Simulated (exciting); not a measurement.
# SrAs2O6: the O K edge from the Bethe–Salpeter equation, part 3 of 3

How far do the exchange and direct terms reshape the O K edge of SrAs2O6?

exciting sodium; X-ray absorption, core-level Bethe-Salpeter equation, exchange and statically screened direct term, Tamm-Dancoff, all-electron LAPW+lo LDA.

So far. Step 6 (Exchange alone): Maxima (height): 1.7 eV (0.45), 7.8 eV (0.54), 10.5 eV (0.38), 12.5 eV (0.25) and 14.6 eV (0.19); 1 lower ones aren't listed. The spectrum differs from the independent-particle run by 4 % r.m.s. Step 7 (Direct term alone): Maxima (height): -1.3 eV (1.03) and 4.6 eV (0.58). Against the singlet run the r.m.s. difference is 7 %.

## 9. A changed run

In this try the input is made faulty on purpose, to show what that does.

File input.xml:

```
<input>
  <title>SrAs2O6</title>
  <structure speciespath="." autormt="false" epslat="1.0e-5">
    <crystal>
      <basevect>9.2190370076 0.0000000000 0.0000000000</basevect>
      <basevect>-4.6095185038 7.9839202471 0.0000000000</basevect>
      <basevect>0.0000000000 0.0000000000 10.3010368865</basevect>
    </crystal>
    <species speciesfile="Sr.xml" rmt="2.151">
      <atom coord="0.0000000000 0.0000000000 0.0000000000"/>
    </species>
    <species speciesfile="As.xml" rmt="1.955">
      <atom coord="0.6666666667 0.3333333333 0.5000000000"/>
      <atom coord="0.3333333333 0.6666666667 0.5000000000"/>
    </species>
    <species speciesfile="O.xml" rmt="1.418">
      <atom coord="0.6164458800 0.0000000000 0.6905996400"/>
      <atom coord="0.3835541200 0.0000000000 0.3094003600"/>
      <atom coord="0.6164458800 0.6164458800 0.3094003600"/>
      <atom coord="0.3835541200 0.3835541200 0.6905996400"/>
      <atom coord="0.0000000000 0.3835541200 0.3094003600"/>
      <atom coord="0.0000000000 0.6164458800 0.6905996400"/>
    </species>
  </structure>
  <groundstate do="skip" xctype="LDA_PW" ngridk="3 3 3" rgkmax="6.5" gmaxvr="14" nempty="8" swidth="0.001" maxscl="100" epsengy="1e-5"/>
  <xs xstype="BSE" ngridk="2 2 2" ngridq="2 2 2" vkloff="0 0 0" rgkmax="6.5" nempty="47" gqmax="3" lmaxapwwf="5" lmaxemat="2" broad="0.01654" tevout="true">
    <energywindow intv="18.066 19.683" points="439"/>
    <screening screentype="full" nempty="75"/>
    <BSE xas="true" xasspecies="3" xasatom="1" xasedge="K" bsetype="singlet" nstlxas="1 43"/>
    <qpointset>
      <qpoint>0 0 0</qpoint>
    </qpointset>
    <plan>
      <doonly task="xsgeneigvec"/>
      <doonly task="writepmatxs"/>
      <doonly task="scrgeneigvec"/>
      <doonly task="scrwritepmat"/>
      <doonly task="screen"/>
      <doonly task="scrcoulint"/>
      <doonly task="exccoulint"/>
    </plan>
  </xs>
</input>
```

Command:

```console
$ OMP_NUM_THREADS=1 mpirun -n 2 exciting
```

Numbers of over 12 decimals in the logs are rounded to 6 here.

The program printed:

```text
| EXCITING SODIUM started for task xsgeneigvec ( 301)                          =
One-shot GS runs for BSE calculations
One-shot GS runs for k+qmt/2 grids
Info(xsgeneigvec): Generating eigenvectors for Q-point      1
Info(xsgeneigvec): Generation of eigenvectors finished
| EXCITING SODIUM started for task writepmatxs ( 320)                          =
Info(writepmatxs): Momentum matrix elements finished
| EXCITING SODIUM started for task scrgeneigvec ( 401)                         =
One-shot GS runs for BSE calculations
One-shot GS runs for k+qmt/2 grids
Info(xsgeneigvec): Generating eigenvectors for Q-point      1
Using screening GS parameters.
Info(xsgeneigvec): Generation of eigenvectors finished
| EXCITING SODIUM started for task scrwritepmat ( 420)                         =
Info(writepmatxs): Momentum matrix elements finished
Info(scrwritepmat): Momentum matrix elements for screening finished
| EXCITING SODIUM started for task screen ( 430)                               =
Info(screenlauncher): Calculating screening for unshifted q-grid.
Info(screenlauncher): Number of q points:       4
Info(screenlauncher): lowest (partially)  unoccupied state:     39
Info(screenlauncher): highest (partially) occupied state  :     38
Info(screenlauncher): number of occupied states considered:   38
Info(screenlauncher): number of unoccupied states considered:   76
Info(screenlauncher): Starting loop over q-points
Info(screenlauncher): Screening for unshifted q-grid finished
Info(screenlauncher): Screening finished
| EXCITING SODIUM started for task scrcoulint ( 440)                           =
Info(scrcoulintlauncher): Setting up screened Coulomb interaction matrix W.
Info(scrcoulintlauncher): Using momentum transfer vectors from list :   1 to  1
Info(scrcoulintlauncher): Calculating screened Coulomb interaction matrix W
Info(scrcoulintlauncher): Momentum transfer list index: iqmt=  1
Info(scrcoulintlauncher): Momentum transfer: vqmtl=   0.000   0.000   0.000
Info(scrcoulintlauncher): Calculating RR block of W
Info(scrcoulint): Inspecting occupations...
Info(setranges_modxs): Number of non-reduced k-points:        8
Info(setranges_modxs): Number of states considered:       86
Info(setranges_modxs): Number of (partially) occupied states:        2
Info(setranges_modxs): Highest (partially) occupied states:       38
Info(setranges_modxs): Number of (partially) unoccupied states:       48
Info(setranges_modxs): Lowest (partially) unoccupied states:       39
Info(scrcoulint): Selecting transitions...
Info(select_transitions): Inspecting transitions in the  band interval:
  lowest occupied state:   1
  highest occupied state:   2
  lowest unoccupied state:  39
  highest unoccupied state:  81
  Opening gap with a scissor of:      0.000/H      0.000/eV
Info(select_transitions): Number of participating transitions:     688
Info(scrcoulint): Size of file SCCLI will be about     0.003968 GB
Info(scrcoulint): Using q-grid
Info(scrcoulint): Number of reduced q-points:      4
Info(scrcoulint): Number of non-reduced q-points:      8
Info(scrcoulint): Calculating W(G1,G2,qr) fourier coefficients
Info(scrcoulint): Calculating W matrix elements
Info(scrcoulintlauncher): Screened coulomb interaction finished for iqmt=   1
| EXCITING SODIUM started for task exccoulint ( 441)                           =
Info(exccoulintlauncher): Setting up exchange interaction matrix V.
Info(exccoulintlauncher): Using momentum transfer vectors from list :   1 to  1
Info(exccoulintlauncher):Calculating exchange interaction matrix V
Info(exccoulintlauncher): Momentum transfer list index: iqmt=  1
Info(exccoulintlauncher): Momentum transfer: vqmtl=   0.000   0.000   0.000
Info(exccoulintlauncher): Calculating RR block of V
Info(exccoulint): Inspecting occupations...
Info(setranges_modxs): Number of non-reduced k-points:        8
Info(setranges_modxs): Number of states considered:       86
Info(setranges_modxs): Number of (partially) occupied states:        2
Info(setranges_modxs): Highest (partially) occupied states:       38
Info(setranges_modxs): Number of (partially) unoccupied states:       48
Info(setranges_modxs): Lowest (partially) unoccupied states:       39
Info(exccoulint): Selecting transitions...
Info(select_transitions): Inspecting transitions in the  band interval:
  lowest occupied state:   1
  highest occupied state:   2
  lowest unoccupied state:  39
  highest unoccupied state:  81
  Opening gap with a scissor of:      0.000/H      0.000/eV
Info(select_transitions): Number of participating transitions:     688
Info(exccoulint): Size of file EXCLI will be about     0.003968 GB
mkdir: cannot create directory ‘EMATRAD’: File exists
```

Run time: 6.3 min. Hardware: 2 MPI ranks of Arm Neoverse V1, shared host.

The run was cut off at its time limit.

What this input changed: k mesh from 3×3×3 to 2×2×2 and mesh offset from shifted to 0 0 0.

## 10. The levels of theory side by side

```csv
level,curve passes 0.15 (eV),highest maximum (eV),its height
IP,0.7,7.7,0.55
RPA,0.7,7.8,0.54
direct only,-2.4,-1.3,1.03
singlet,-2.3,-1.2,1.00
```

```csv
E (eV),IP,RPA,direct only,singlet
-5.0,0.01,0.01,0.02,0.02
-4.0,0.01,0.01,0.03,0.03
-3.0,0.01,0.01,0.07,0.07
-2.0,0.02,0.01,0.28,0.24
-1.0,0.03,0.02,0.82,0.88
0.0,0.06,0.06,0.23,0.24
1.0,0.25,0.23,0.13,0.13
2.0,0.38,0.38,0.19,0.18
3.0,0.11,0.11,0.47,0.45
4.0,0.18,0.17,0.55,0.55
5.0,0.22,0.21,0.55,0.56
6.0,0.32,0.30,0.36,0.38
7.0,0.50,0.48,0.27,0.28
8.0,0.54,0.54,0.22,0.23
9.0,0.51,0.52,0.22,0.22
10.0,0.34,0.35,0.13,0.14
11.0,0.30,0.31,0.13,0.13
12.0,0.23,0.23,0.10,0.11
13.0,0.20,0.21,0.10,0.10
14.0,0.17,0.17,0.10,0.10
15.0,0.17,0.18,0.10,0.10
16.0,0.15,0.15,0.09,0.09
17.0,0.13,0.14,0.09,0.09
18.0,0.14,0.14,0.08,0.08
19.0,0.12,0.13,0.08,0.09
20.0,0.13,0.13,0.09,0.09
```

## 11. Summary of results

| Quantity | Value |
| --- | --- |
| absorber and edge | O K, atom 4 |
| surroundings | 2 As at 1.84 Å (bent, 100°, site symmetry m) |
| first bright state | -1.23 eV from the Kohn–Sham onset, on this mesh |
| highest maximum | -1.2 eV |
| cost of the BSE run | 35 min on 2 MPI ranks of Arm Neoverse V1, shared host; the last task ran on as many threads |

What this shows: Is a core exciton bound? Yes on this mesh: the first bright state (over 5 % of the brightest) lies at -1.23 eV from the Kohn–Sham onset and at -1.64 eV from the lowest bare transition of its own mesh. Exchange alone changes the independent-particle spectrum by 4 % r.m.s. Leaving exchange out of the full kernel changes the spectrum by 7 % r.m.s. Binding energies aren't converged on 27 k points, and fine structure above the first lines is partly noise of the mesh. The kernel cutoff is low for a compact core orbital, so the effect of exchange is a lower bound. The zero comes from the unshifted 3×3×3 ground-state mesh; it is exact only where the band minimum lies on that mesh. The Kohn–Sham onset, 504 eV, is no photon energy: the scale needs a rigid shift. No quasiparticle correction widens the gap or stretches the bands. Vibrations and energy-dependent lifetimes are left out. The structure is a Materials Project entry, computed there, and may be a hypothetical form.

[Banner, clock and machine lines of the logs are left out without a mark of their own.]

[Logs are printed without paths, hosts, clocks, repeated set-up lines and the standing remarks that a program may print on its own settings, such as how far it seeks lower states.]

[Hosts, paths, dates, database ids (printed as entryN), source tags and the programs' standing remarks are cut or masked in the printed files.]
